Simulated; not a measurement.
```cif
data_ti2ga
_symmetry_space_group_name_H-M 'P6_3/mmc'
_symmetry_Int_Tables_number 194
_cell_length_a 4.5100
_cell_length_b 4.5100
_cell_length_c 5.5000
_cell_angle_alpha 90.000
_cell_angle_beta 90.000
_cell_angle_gamma 120.000
_cell_volume 96.88
loop_
_atom_site_label
_atom_site_type_symbol
_atom_site_symmetry_multiplicity
_atom_site_Wyckoff_symbol
_atom_site_fract_x
_atom_site_fract_y
_atom_site_fract_z
_atom_site_occupancy
Ga1 Ga 2 c 0.66667 0.33333 0.75000 1
Ti1 Ti 2 a 0.00000 0.00000 0.50000 1
Ti2 Ti 2 d 0.66667 0.33333 0.25000 1
_calc_subject 'Effective band structure of Ti2Ga'
_calc_method 'DFT, LDA, plane-wave PAW, default files, scalar-relativistic (and 1 further level or step)'
_calc_program 'unnamed code'
_calc_settings_of_one_run 'cutoff 420 eV, 12×12×6 k-mesh, Fermi-Dirac occupations, smearing width 0.05 eV, photon energies (21.2, 40.8, 1486.7, 5950) eV, gaussian fwhm 0.3 eV, lorentzian fwhm at zero 0.1 eV, lorentzian slope 0.08 eV per eV, sample temperature 77 K, light linear, emission gaussian fwhm 0.5 eV, DOS k mesh 12×12×10, DOS method tetrahedron, spectral half width 0.1 eV, supercell matrix ([1, 0, 0], [0, 1, 0], [0, 0, 2]), primitive lattice ([4.51, 0.0, 0.0], [-2.255, 3.905775, 0.0], [0.0, 0.0, 2.75]) Å, paw'
_calc_cost '2 runs, 14 s in all on 4 threads of Intel Xeon Platinum 8488C (Sapphire Rapids), shared host (the runs of this entry)'
_calc_notes 'At 1486.7 eV the valence spectrum has its highest listed peaks within 13 eV at 0.4 eV (Ti 3d), 1.3 eV (Ga 4p) and 6.3 eV (Ga 4s), and the deeper Ga 3d line at 14.2 eV is higher still (without the spin–orbit splitting that a measurement shows).'
_calc_least_gap_of_the_main_run_on_its_meshes_and_path 'under 0.05 eV or none'
_calc_weight_of_the_stored_levels_near_the_edges_6_ev_each_way_at_most_held_by_levels_of_under_half_a_state '25 %, in 6.2 levels a point'
_calc_strongest_listed_peak_within_13_ev_of_the_zero_at_1486p7_ev '6.3 eV binding, mostly Ga 4s'
_calc_strongest_listed_peak_within_13_ev_of_the_zero_at_21p2_ev '0.3 eV binding, mostly Ti 3d'
_calc_ti_3d_centre_of_the_filled_part '-1.44 eV (3.0 states an atom)'
```

[Logs are printed without paths, hosts, clocks, repeated set-up lines and the standing remarks that a program may print on its own settings, such as how far it seeks lower states.]

[Hosts, paths, dates, database ids (printed as entryN), source tags and the programs' standing remarks are cut or masked in the printed files.]

[Maps of the electrostatic potential energy from the program leave out the sawtooth potential of an applied field or a dipole correction, so their vacuum need not be flat; work functions include it.]
